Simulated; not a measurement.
# The substitutional impurity Ga_Ba in BaBr2 (Pnma) at charge 0, part 3 of 3

Wanted: the geometry of Ga_Ba at charge 0 in BaBr2 (Pnma), and the states that it brings. We take a cell of 48 host atoms with 1 Ba taken out and 1 Ga put in.

Plane-wave PAW DFT, PBEsol; relaxation and single points of a defect supercell.

So far. Step 3 (Levels and charges at this geometry): Under PBEsol at one point at (¼, ¼, ¼), the highest filled state is spin up, spread over 5 of 48 atoms, and the lowest empty one, 0.40 eV above it, is spin down, spread over 5 of 48 atoms.

### 5. A twin run

Level of this step: plane-wave DFT, PBEsol; single point of a neutral defect supercell on the structure relaxed with PBEsol, settings changed.

The same structure is run with another model, to see what that does to the forces and levels; the change is named below.

Contents of q0_M1.try2/input.yaml:

```yaml
crystal:
  lattice:
    - [16.30121707, 0.0, 0.0]
    - [8.15060853, 9.81140198, 0.0]
    - [0.0, 0.0, 9.82773325]
  atoms:
    - { symbol: Ba, position: [0.06031691, 0.12708865, 0.89089681] }
    - { symbol: Ba, position: [0.31965132, 0.62468385, 0.87001831] }
[... 3 atom lines left out ...]
    - { symbol: Ba, position: [0.32395238, 0.10656454, 0.61816266] }
[... 7 atom lines left out ...]
    - { symbol: Br, position: [0.44558316, 0.62507065, 0.31903743] }
[... 1 atom line left out ...]
    - { symbol: Br, position: [0.32172968, 0.83806385, 0.64849279] }
[... 5 atom lines left out ...]
    - { symbol: Br, position: [0.50960021, 0.83780169, 0.44518985] }
[... 6 atom lines left out ...]
    - { symbol: Ga, position: [0.52156163, 0.62487398, 0.54728134] }
[... 5 atom lines left out ...]
    - { symbol: Br, position: [0.54859597, 0.8872775, 0.84466751] }
    - { symbol: Br, position: [0.81103151, 0.36221911, 0.84452653] }
[... 2 atom lines left out ...]
    - { symbol: Br, position: [0.53436732, 0.41313758, 0.64851757] }
[... 3 atom lines left out ...]
    - { symbol: Br, position: [0.51781035, 0.62546008, 0.92588028] }
[... 1 atom line left out ...]
    - { symbol: Br, position: [0.72256465, 0.41248675, 0.44678935] }
[... 2 atom lines left out ...]
    - { symbol: Br, position: [0.77930657, 0.62618364, 0.57959157] }
  host:
    repeats: [2, 1, 1]
    atoms:
      - { symbol: Ba, position: [0.12249383, 0.125, 0.88236492] }
      - { symbol: Ba, position: [0.62249383, 0.625, 0.88236492] }
      # ... 22 more atoms of the perfect host
basis:
  ecutwfc: 420
  xc_grid: 2
hamiltonian:
  xc: pbesol
  dispersion: d4
kpoints:
  mp_grid: { grid: [1, 1, 1], shift: [0.0, 0.0, 0.0] }
magnetization:
  spin_polarized: true
  initial_magnetization: 1
  spin_locking: { lock_magnetization: hard }
scf:
  occupations: { method: fixed }
  max_iter: 100
output:
  forces: true
  eigenvalues: true
  charged_corrections:
    epsilon: [3.83, 3.85, 3.88]
    static_epsilon: [11.31, 10.18, 11.19]
    defect_position: [0.561384, 0.625, 0.616594]
```

On the command line:

```console
dft run input.yaml --threads 4 --pin off --max-ram 6594MiB --backend cpu --events-out ev --progress --plain --runs-dir out
```

Numbers of over 12 decimals in the logs are rounded to 6 here.

The log of the run:

```text
[...]
Crystal: 48 atoms, lattice volume = 1571.826 Å³
Basis set: ecut = 420 eV, 30695 PW (Γ), exchange–correlation on 240×180×144 points (8 copies of the dense FFT grid, shifted against one another)
Bands: 242, of which v1, the nominal top of the filled ones, is band 194 counted from 1 (193 counted from 0)
Symmetry: 1 space group operations
[...]
k-points: 1
[...]
Starting moments: Σ|m| = 1 μB on 48 of 48 sites
[...]
SCF iter   1: F=—  HF=-179379.500851 eV  |F-HF|=—  |Δ(HF+E_count)|=         —  Δρ=1.81e-2 (↑1.73e-2 ↓1.81e-2)  dr2=5.95e1  dr2_m=5.47e-2  M=1.000 μB ∫|m|=1.064 μB  β_m=0.30  ethr=3.10e-3  ⟨swp⟩=8.0  Hψ=2094  notcnv=0  defer=92
[...]
SCF iter  10: F=-179358.725010 eV  HF=-179358.725010 eV  |F-HF|=2.06e-8  |Δ(HF+E_count)|=   4.20e-7  Δρ=6.73e-7 (↑6.62e-7 ↓6.73e-7)  dr2=5.28e-8  dr2_m=1.01e-10  M=1.000 μB ∫|m|=1.123 μB  ethr=2.58e-11  ⟨swp⟩=24.0  Hψ=4228  notcnv=0
SCF 1 converged in 10 iterations: F = -179358.725010 eV  dr2 = 5.28e-8
[...]
SCF converged after 10 iterations
[...]
Magnetization: 1.0000 μB (194.0000 up, 193.0000 down)
Absolute magnetization: 1.0514 μB (∫|ρ↑−ρ↓|, with the PAW one-centre terms)
[...]
Per-site moments (μB) at R_I (Å): [(0.000936085, 1.312380), (7.945120380484886e-5, 1.315626), (0.000136912, 1.320967), [... 45 left out ...]
Free energy (F): -179358.725010 eV
[...]
Internal energy: -179358.725010 eV  (E = F + TS)
E sigma→0 (E₀):  -179358.725010 eV
Fermi energy:    5.241303 (↑ 5.241303, ↓ 4.377693) eV
[...]
--- Forces (eV/Å), atoms counted from 1 ---
  atom   1  Ba     0.05261660     0.00584187     0.03151802
  atom   2  Ba     0.04543532     0.00669735     0.02155090
  [... 11 atoms left out ...]
  atom  14  Br     0.06805233     0.00031715    -0.01369116
  [... 1 atom left out ...]
  atom  16  Br     0.01995922    -0.01034980    -0.01764600
  [... 5 atoms left out ...]
  atom  22  Br     0.00614998    -0.02193308     0.02097630
  [... 6 atoms left out ...]
  atom  29  Ga    -0.03731238     0.00028659     0.00770031
  [... 5 atoms left out ...]
  atom  35  Br     0.02180235     0.00115333     0.01099569
  atom  36  Br     0.02720200     0.00226174     0.01308167
  [... 2 atoms left out ...]
  atom  39  Br     0.01858931     0.00598596    -0.02100889
  [... 3 atoms left out ...]
  atom  43  Br    -0.01459919    -0.00421232    -0.03269977
  [... 1 atom left out ...]
  atom  45  Br    -0.00424090     0.03081103    -0.00232956
  [... 2 atoms left out ...]
  atom  48  Br    -0.00822264    -0.00507965     0.00829862
  max |Σ_I F_I| component: 6.18e-5 eV/Å
--- Band table (eV) ---
[...]
```

The job ended after 36 s (4 threads of Arm Neoverse V1, shared host; peak memory 2.5 GiB).

The change under test: kpoints.mp_grid.shift = [0.0, 0.0, 0.0] (was [0.25, 0.25, 0.25]) and hamiltonian.dispersion = "d4". Keys that steer the run, such as step limits, occupations and the start, can differ too, as the input shows.

With another functional, other potentials or another cell content the total energies don't compare. The largest force component is 0.068 eV/Å, against 0.004 at the end of the first run.

### 6. Outcome

```yaml
charge: 0
total_moment: 1.00 μB, locked in the input
energy_gained_in_the_first_finished_relaxation_of_this_state_as_set_up: 1.03 eV, from the randomly displaced start
largest_displacement_from_the_ideal_sites: 0.95 Å
neighbours_of_ga29: Br 2.56, Br 2.76, Br 2.77, Br 2.78, Br 2.78, Br 3.72 Å
move_of_ga29_off_its_site: 0.95 Å
highest_filled_state_at_the_first_k_point: spin up, spread over 5 of 48 atoms
lowest_empty_state_at_the_first_k_point: 0.40 eV above it, spin down, spread over 5 of 48 atoms
largest_moment_in_an_atom_s_sphere: 0.27 μB on Ga29
largest_contact_hyperfine_coupling: 6142 MHz (69Ga, Ga29)
```

**Reading.** At charge 0 the cell relaxes by 1.03 eV from its start (a figure that depends in part on that start) in its first finished relaxation; after the last one (PBEsol) atoms stand up to 0.95 Å from the ideal sites; at the first k-point the highest filled state is spread over 5 of 48 atoms and the lowest empty one lies 0.40 eV above it. place-levels (PBEsol) holds charge 0 at 1 μB, and puts (+1/0) at 1.74 eV above the valence top, with a gap of 4.11 eV. The energy fell by 1.030 eV from the randomly displaced start; against the sites as typed, Ga29 ends farthest off, by 0.95 Å, once the mean shift is taken out. Ga29 ends 0.95 Å from where it was put, so the defect's name tells the start alone. What this leaves open: one k-point off the zone centre stands for the whole zone; PBEsol makes the gap too small and tends to spread out bound carriers; spin–orbit coupling, which can matter with heavy atoms, is left out.

[Logs are printed without paths, hosts, clocks, repeated set-up lines and the standing remarks that a program may print on its own settings, such as how far it seeks lower states.]

[Hosts, paths, dates, database ids (printed as entryN), source tags and the programs' standing remarks are cut or masked in the printed files.]

[A defect's name tells the site on which it was built; relaxed atoms can leave that site.]

[For some hosts the program warned that the k-mesh of the response run may be too coarse for force constants and the static dielectric constant; such warnings are not shown here.]
